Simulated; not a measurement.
# Magnetic state of CeCuSn from several starts

A self-consistent run ends on one state, which hangs on the start. Several orders of CeCuSn are therefore started and their energies compared.

Program: an electronic-structure code. Level of theory: PBE with U = 6 eV on Ce f; plane-wave spin-polarised DFT, collinear, default PAW files, self-consistent single point. Results are calculated unless marked as measured.

In doubt: a part-filled 4f shell, where there is one, can sit in one of many states, so energies may not be the lowest and differences between runs may mislead.

### 1. Starting point

The structure is hexagonal, space group P6_3mc (No. 186). Conventional cell: a = 4.583 Å, b = 4.583 Å, c = 7.687 Å, α = 90.00°, β = 90.00°, γ = 120.00°. Ce has 3 Cu at 3.03 Å and 6 Sn at 3.22 to 3.33 Å nearest. Cu has 3 Sn at 2.70 Å and 3 Ce at 3.03 Å nearest. Nearest to Sn lie 4 Cu at 2.70 to 3.31 Å and 6 Ce at 3.22 to 3.33 Å. Farther neighbours are not listed.

This is not the lowest state: the start «antiferro q=(0,1/2,0) +−+−» had converged 0.47 meV an atom lower before its run was cut in a later stage, so the results are those of an excited state.

### 2. Run 1 (ferro ++)

The density is converged from the given moments; the state reached depends on that start.

All moments start parallel, the simplest order.

File input.yaml:

```yaml
crystal:
  lattice:
    - [4.5826714591, 0.0, 0.0]
    - [-2.2913357295, 3.9687099008, 0.0]
    - [0.0, 0.0, 7.68721948]
  atoms:
    - { symbol: Ce, position: [0.0, 0.0, 0.98769657], spin: 1.0 }
    - { symbol: Ce, position: [0.0, 0.0, 0.48769657], spin: 1.0 }
    - { symbol: Cu, position: [0.33333333, 0.66666667, 0.29465035] }
    - { symbol: Cu, position: [0.66666667, 0.33333333, 0.79465035] }
    - { symbol: Sn, position: [0.66666667, 0.33333333, 0.22529772] }
    - { symbol: Sn, position: [0.33333333, 0.66666667, 0.72529772] }
magnetization:
  spin_polarized: true
kpoints:
  mp_grid: { grid: [12, 12, 6] }
hamiltonian:
  xc: pbe
  hubbard: { sites: [{ species: Ce, l: f, u_eff: 6.0 }] }
scf:
  occupations: { method: fermi_dirac, width: 0.05 }
checkpoint:
  write: ground.run
  compress: false
  write_wavefunctions: false
  write_every: 100000
```

Run with:

```console
> dft run input.yaml --threads 4 --pin off --max-ram 8192MiB --backend cpu --events-out ev --progress --plain --runs-dir out
```

Numbers of over 12 decimals in the logs are rounded to 6 here.

What it wrote:

```text
Ce: projections on atomic orbitals take those of the free atom [Kr 4d10] 4f1 5s2 5p6 5d1 6s2, of charge +0.00 (hamiltonian.pseudopotentials.projection_atoms); the dataset's partial waves leave at most 1.4e-5 of an orbital's norm unspanned inside its sphere
Cu: projections on atomic orbitals take those of the free atom [Ne] 3s2 3p6 3d10 4s1, of charge +0.00 (hamiltonian.pseudopotentials.projection_atoms); the dataset's partial waves leave at most 2.0e-6 of an orbital's norm unspanned inside its sphere
Sn: projections on atomic orbitals take those of the free atom [Kr] 4d10 5s2 5p2, of charge +0.00 (hamiltonian.pseudopotentials.projection_atoms); the dataset's partial waves leave at most 5.0e-6 of an orbital's norm unspanned inside its sphere
band count auto-derived: 64 (N_el = 90.0; filled up to band 45; 56 by the electrons, moments and atoms)
Engine: dft, aarch64-unknown-linux-gnu
Pseudopotentials: kind: paw
Pseudopotential: Ce, paw, valence charge 12, recommended cutoff 420 eV (normal), Ce.paw
Pseudopotential: Cu, paw, valence charge 19, recommended cutoff 420 eV (normal), Cu.paw
Pseudopotential: Sn, paw, valence charge 14, recommended cutoff 420 eV (normal), Sn.paw
Functional definition: PBE
  parameter kappa = 0.804
  parameter beta = 0.066725
  exchange = pbe_x(kappa = kappa, mu = beta*pi^2/3)
  correlation = pbe_c(beta = beta)
Crystal: 6 atoms, lattice volume = 139.810 Å³
Basis set: ecut = 420 eV, 2719 PW (Γ)
Bands: 69, of which v1, the nominal top of the filled ones, is band 45 counted from 1 (44 counted from 0)
Symmetry: 12 space group operations
Space group: P63mc (ITA 186), of the structure as read, at distance tolerance 5.2e-5 Å
Magnetic group: BNS 186.203 (UNI 1433), of the structure as read, at distance tolerance 5.2e-5 Å
k-points: 76 of 864 (time reversal used)
Non-local potential: Ce, projectors of the file, l = 0: 3, l = 1: 2, l = 2: 2, l = 3: 3
Non-local potential: Cu, projectors of the file, l = 0: 3, l = 1: 2, l = 2: 3, l = 3: 1
Non-local potential: Sn, projectors of the file, l = 0: 2, l = 1: 2, l = 2: 2, l = 3: 2
PAW form: soft (Blöchl's): semilocal exchange-correlation on the pseudo side does not see the compensation charge
PAW one-centre angular grid: Ce, 590 points (default); XC on 64 Gauss nodes
PAW one-centre angular grid: Cu, 590 points (default); XC on 64 Gauss nodes
PAW one-centre angular grid: Sn, 590 points (default); XC on 64 Gauss nodes
Initial density: superposition of atomic densities (chi_scale 0.1, normalization cell, long waves kept (reshape's long-wave potential 0.00 eV rms))
Initial wavefunctions: pseudopotential atomic-orbital guess
Functional: x = pbe(κ = 0.804, μ = 0.219515), c = pbe(β = 0.066725)
SCF iter   1: F=—  HF=-38459.486459 eV  |F-HF|=—  |Δ(HF+E_count)|=         —  Δρ=1.62e-1 (↑1.48e-1 ↓1.62e-1)  dr2=1.03e2  dr2_m=1.05e0  M=2.030 μB ∫|m|=2.120 μB  β_m=0.30  ethr=3.10e-3  ⟨swp⟩=5.0  Hψ=42983  notcnv=0  defer=137
preconditioner: auto → Kerker (q_TF=auto, 2.535 Å⁻¹)  [metal: Δε(μ)=0.013 eV  Ē_g=12.804 eV  σ=0.050 eV  W_gap=0.07  n_scr=36 (ndim 8)  ℏωp=26.3 eV  f_vac=0.001  D(μ)=4.89/eV (n_scr^D=36)]
spin=Collinear: Kerker preconditioning applied to the charge; magnetization (m = ρ↑ − ρ↓) channel mixes plain (no charge-response kernel on spin).
SCF iter   2: F=—  HF=-38458.038268 eV  |F-HF|=—  |Δ(HF+E_count)|=    1.45e0  Δρ=8.93e-2 (↑7.55e-2 ↓8.93e-2)  dr2=1.71e1  dr2_m=5.37e-1  M=2.023 μB ∫|m|=2.077 μB  β_m=0.26  ethr=3.10e-3  ⟨swp⟩=3.0  Hψ=26695  notcnv=0
SCF iter   3: F=—  HF=-38452.546717 eV  |F-HF|=—  |Δ(HF+E_count)|=    5.49e0  Δρ=4.88e-2 (↑2.61e-2 ↓4.88e-2)  dr2=2.48e0  dr2_m=3.95e-1  M=2.029 μB ∫|m|=2.089 μB  β_m=0.47  ethr=3.10e-3  ⟨swp⟩=2.5  Hψ=23982  notcnv=0  defer=1
SCF iter   4: F=—  HF=-38451.884744 eV  |F-HF|=—  |Δ(HF+E_count)|=   6.62e-1  Δρ=2.49e-2 (↑1.81e-2 ↓2.49e-2)  dr2=1.57e0  dr2_m=7.13e-2  M=2.039 μB ∫|m|=2.114 μB  β_m=0.60  ethr=2.75e-3  ⟨swp⟩=3.4  Hψ=23134  notcnv=0  defer=1
SCF iter   5: F=—  HF=-38451.704414 eV  |F-HF|=—  |Δ(HF+E_count)|=   1.80e-1  Δρ=3.66e-3 (↑2.40e-3 ↓3.66e-3)  dr2=3.22e-2  dr2_m=2.27e-3  M=2.037 μB ∫|m|=2.120 μB  β_m=0.77  ethr=1.75e-3  ⟨swp⟩=2.3  Hψ=17513  notcnv=0
SCF iter   6: F=—  HF=-38451.731509 eV  |F-HF|=—  |Δ(HF+E_count)|=   2.71e-2  Δρ=1.29e-3 (↑1.14e-3 ↓1.29e-3)  dr2=6.80e-3  dr2_m=1.00e-4  M=2.042 μB ∫|m|=2.125 μB  β_m=0.89  ethr=3.58e-5  ⟨swp⟩=2.5  Hψ=21180  notcnv=0
SCF iter   7: F=—  HF=-38451.732863 eV  |F-HF|=—  |Δ(HF+E_count)|=   1.35e-3  Δρ=7.19e-4 (↑6.08e-4 ↓7.19e-4)  dr2=2.52e-3  dr2_m=1.20e-5  M=2.044 μB ∫|m|=2.132 μB  β_m=0.92  ethr=7.56e-6  ⟨swp⟩=1.1  Hψ=10505  notcnv=0
SCF iter   8: F=—  HF=-38451.732624 eV  |F-HF|=—  |Δ(HF+E_count)|=   2.39e-4  Δρ=3.21e-4 (↑3.21e-4 ↓3.18e-4)  dr2=6.64e-4  dr2_m=4.84e-7  M=2.045 μB ∫|m|=2.134 μB  β_m=0.96  ethr=2.80e-6  ⟨swp⟩=2.1  Hψ=15593  notcnv=0
SCF iter   9: F=—  HF=-38451.732568 eV  |F-HF|=—  |Δ(HF+E_count)|=   5.68e-5  Δρ=1.06e-4 (↑1.06e-4 ↓9.89e-5)  dr2=7.47e-5  dr2_m=4.44e-8  M=2.045 μB ∫|m|=2.135 μB  β_m=0.98  ethr=7.38e-7  ⟨swp⟩=1.5  Hψ=11203  notcnv=0
Initial density: handed on by an earlier stage of this run
SCF iter   1: F=—  HF=-38451.779235 eV  |F-HF|=—  |Δ(HF+E_count)|=         —  Δρ=1.59e-2 (↑1.59e-2 ↓7.23e-4)  dr2=7.05e-2  dr2_m=8.71e-2  M=2.046 μB ∫|m|=2.185 μB  ethr=1.11e-6  ⟨swp⟩=7.2  Hψ=60507  notcnv=0  defer=1142
iteration 1: the SCF starts in the orbital order of the open f shells that the search before it chose, by its bands or by converging an SCF in each of two, with that order's moments; the next order that was found lies 13 meV higher
preconditioner: auto → Kerker (q_TF=auto, 2.535 Å⁻¹)  [metal: Δε(μ)=0.012 eV  Ē_g=12.979 eV  σ=0.050 eV  W_gap=0.06  n_scr=36 (ndim 8)  ℏωp=26.3 eV  f_vac=0.002  D(μ)=0.90/eV (n_scr^D=2)]
spin=Collinear: Kerker preconditioning applied to the charge; magnetization (m = ρ↑ − ρ↓) channel mixes plain (no charge-response kernel on spin).
SCF iter   2: F=—  HF=-38451.791649 eV  |F-HF|=—  |Δ(HF+E_count)|=   1.24e-2  Δρ=1.31e-3 (↑1.12e-3 ↓1.31e-3)  dr2=5.09e-3  dr2_m=3.50e-4  M=2.052 μB ∫|m|=2.216 μB  β_m=0.30  ethr=1.11e-6  ⟨swp⟩=4.2  Hψ=33089  notcnv=0
SCF iter   3: F=—  HF=-38451.791257 eV  |F-HF|=—  |Δ(HF+E_count)|=   3.92e-4  Δρ=8.09e-4 (↑3.85e-4 ↓8.09e-4)  dr2=6.88e-4  dr2_m=2.01e-4  M=2.053 μB ∫|m|=2.219 μB  β_m=0.29  ethr=1.11e-6  ⟨swp⟩=2.0  Hψ=17461  notcnv=0
SCF iter   4: F=—  HF=-38451.791274 eV  |F-HF|=—  |Δ(HF+E_count)|=   1.70e-5  Δρ=5.68e-4 (↑2.49e-4 ↓5.68e-4)  dr2=4.11e-4  dr2_m=1.29e-4  M=2.053 μB ∫|m|=2.221 μB  β_m=0.50  ethr=7.64e-7  ⟨swp⟩=2.0  Hψ=12309  notcnv=0
SCF iter   5: F=—  HF=-38451.791437 eV  |F-HF|=—  |Δ(HF+E_count)|=   1.63e-4  Δρ=2.46e-4 (↑8.05e-5 ↓2.46e-4)  dr2=6.77e-5  dr2_m=2.36e-5  M=2.055 μB ∫|m|=2.229 μB  β_m=0.71  ethr=4.57e-7  ⟨swp⟩=2.0  Hψ=15204  notcnv=0
SCF iter   6: F=—  HF=-38451.791487 eV  |F-HF|=—  |Δ(HF+E_count)|=   4.99e-5  Δρ=6.58e-5 (↑2.18e-5 ↓6.58e-5)  dr2=6.17e-6  dr2_m=1.26e-6  M=2.056 μB ∫|m|=2.235 μB  β_m=0.74  ethr=7.52e-8  ⟨swp⟩=2.0  Hψ=16837  notcnv=0
SCF iter   7: F=—  HF=-38451.791490 eV  |F-HF|=—  |Δ(HF+E_count)|=   3.13e-6  Δρ=1.75e-5 (↑1.75e-5 ↓1.26e-5)  dr2=9.20e-7  dr2_m=5.93e-8  M=2.057 μB ∫|m|=2.237 μB  β_m=0.87  ethr=6.86e-9  ⟨swp⟩=2.0  Hψ=16121  notcnv=0
SCF iter   8: F=—  HF=-38451.791491 eV  |F-HF|=—  |Δ(HF+E_count)|=   6.86e-7  Δρ=4.93e-6 (↑4.93e-6 ↓2.22e-6)  dr2=2.79e-8  dr2_m=9.04e-9  M=2.057 μB ∫|m|=2.237 μB  β_m=0.94  ethr=1.11e-10  ⟨swp⟩=2.7  Hψ=30593  notcnv=0
SCF iter   9: F=—  HF=-38451.791491 eV  |F-HF|=—  |Δ(HF+E_count)|=   2.95e-7  Δρ=6.93e-6 (↑6.93e-6 ↓4.83e-6)  dr2=1.23e-7  dr2_m=5.82e-9  M=2.057 μB ∫|m|=2.238 μB  β_m=0.97  ethr=3.10e-11  ⟨swp⟩=4.1  Hψ=32676  notcnv=0
SCF iter  10: F=-38451.791492 eV  HF=-38451.791492 eV  |F-HF|=1.57e-8  |Δ(HF+E_count)|=   3.54e-7  Δρ=3.30e-6 (↑3.30e-6 ↓3.20e-6)  dr2=4.24e-8  dr2_m=1.45e-9  M=2.057 μB ∫|m|=2.238 μB  ethr=3.10e-11  ⟨swp⟩=1.7  Hψ=28567  notcnv=0
SCF 1 converged in 10 iterations: F = -38451.791492 eV  dr2 = 4.24e-8
  greatest PAW one-centre occupation: 1.000 electrons in one spin orbital (limit 2), on the Cu atom at site 3 (counted from 0), in its partial waves of l = 0
SCF converged after 19 iterations (9 of them in the search for the orbital order of the open f shells)
Magnetization: 2.0572 μB (46.0286 up, 43.9714 down)
Absolute magnetization: 2.2057 μB (∫|ρ↑−ρ↓|, with the PAW one-centre terms)
Spin contamination: 0.0168 ħ² per cell (⟨S²⟩ above its minimum at these occupations)
Per-site moments (μB) at R_I (Å): [(0.991496, 1.251345), (0.991496, 1.251345), (-0.00361708, 1.113331), (-0.00361708, 1.113331), (-0.00965286, 1.113331), (-0.00965286, 1.113331)]
Free energy (F): -38451.791492 eV
Harris-Foulkes:  -38451.791492 eV  (|F-HF|=1.57e-8)
Internal energy: -38451.783156 eV  (E = F + TS)
E sigma→0 (E₀):  -38451.787324 eV
Entropy (-TS):   -0.008336 eV (-1.389 meV/atom)
Fermi energy:    13.045529 eV
--- Per-component energies (eV) ---
  E_band       = -999.359552
  E_kinetic    = 1715.730312
  E_local      = -13221.654994  (includes V_loc(G=0)·N_el)
  E_nonlocal   = 638.216302
  E_hartree    = 6172.842122
  E_xc         = -1389.304110
  E_vxc        = -917.469128  (∫ρ·V_xc dr)
  E_hubbard    = 0.413280  (on-site DFT+U / exact-exchange correction)
  E_vhub       = -5.479993  (the Hubbard potential's part of the band-sum identity)
  E_paw        = -22563.275029  (= ΣΔE_a)
  E_vpaw       = -1554.358080  (= ΣTr[D̂ρ^β])
  E_aug_tail   = 0.000536  (compensation charges beyond the density's cutoff)
  E_ewald      = -9804.751573
  E_smearing   = -0.008336  (= −TS)
  E_closure    = -0.000000  (closes the sum)
  Σ components = -38451.791492   (vs F -38451.791492, Δ=0.00e0)
--- Band table (eV; the first three rows and the last of 152) ---
  k-point 0 ↑: bands = [... 41 lower, 11.9230, 11.9230, 12.6678, 13.6529, 13.6529, 14.0887, 14.0887, 14.4714, ... 20 higher]
  k-point 1 ↑: bands = [... 41 lower, 11.9998, 11.9998, 12.6323, 13.5969, 13.5969, 13.7380, 13.7380, 14.6268, ... 20 higher]
  k-point 2 ↑: bands = [... 41 lower, 12.2204, 12.2204, 12.3025, 13.0324, 13.0324, 13.9919, 13.9919, 14.4682, ... 20 higher]
  k-point 75 ↓: bands = [... 41 lower, 11.1864, 12.1483, 12.1483, 13.7048, 13.7048, 15.4643, 15.4643, 16.2985, ... 20 higher]
Occupation matrices written to <dir>
```

The job ended after 2.5 min (4 threads of Arm Neoverse V2, shared host; peak memory 1.7 GiB; 9.8 min of CPU time).

Reading the cycles: dr2 is the Hartree energy of the density residual (eV), the measure of convergence; HF is the Harris–Foulkes estimate of the energy, which meets the free energy F at convergence.

Site moment by atom:

| atom | site moment (μB) |
| --- | --- |
| Ce1 | 0.991 |
| Ce2 | 0.991 |
| Cu3 | -0.004 |
| Cu4 | -0.004 |
| Sn5 | -0.010 |
| Sn6 | -0.010 |

The run ends ferromagnetic, with moments up to 0.991 μB.

(Continued in part 2 of 3.)

[Logs and program files are shortened in this print: banners, set-up blocks, solver, clock and traceback lines can be left out without a mark of their own.]

[Logs are printed without paths, hosts, clocks, repeated set-up lines and the standing remarks that a program may print on its own settings, such as how far it seeks lower states.]

[Hosts, paths, dates, database ids (printed as entryN), source tags and the programs' standing remarks are cut or masked in the printed files.]

[Where a cell is said to come from a database of computed structures, the database is the Materials Project.]
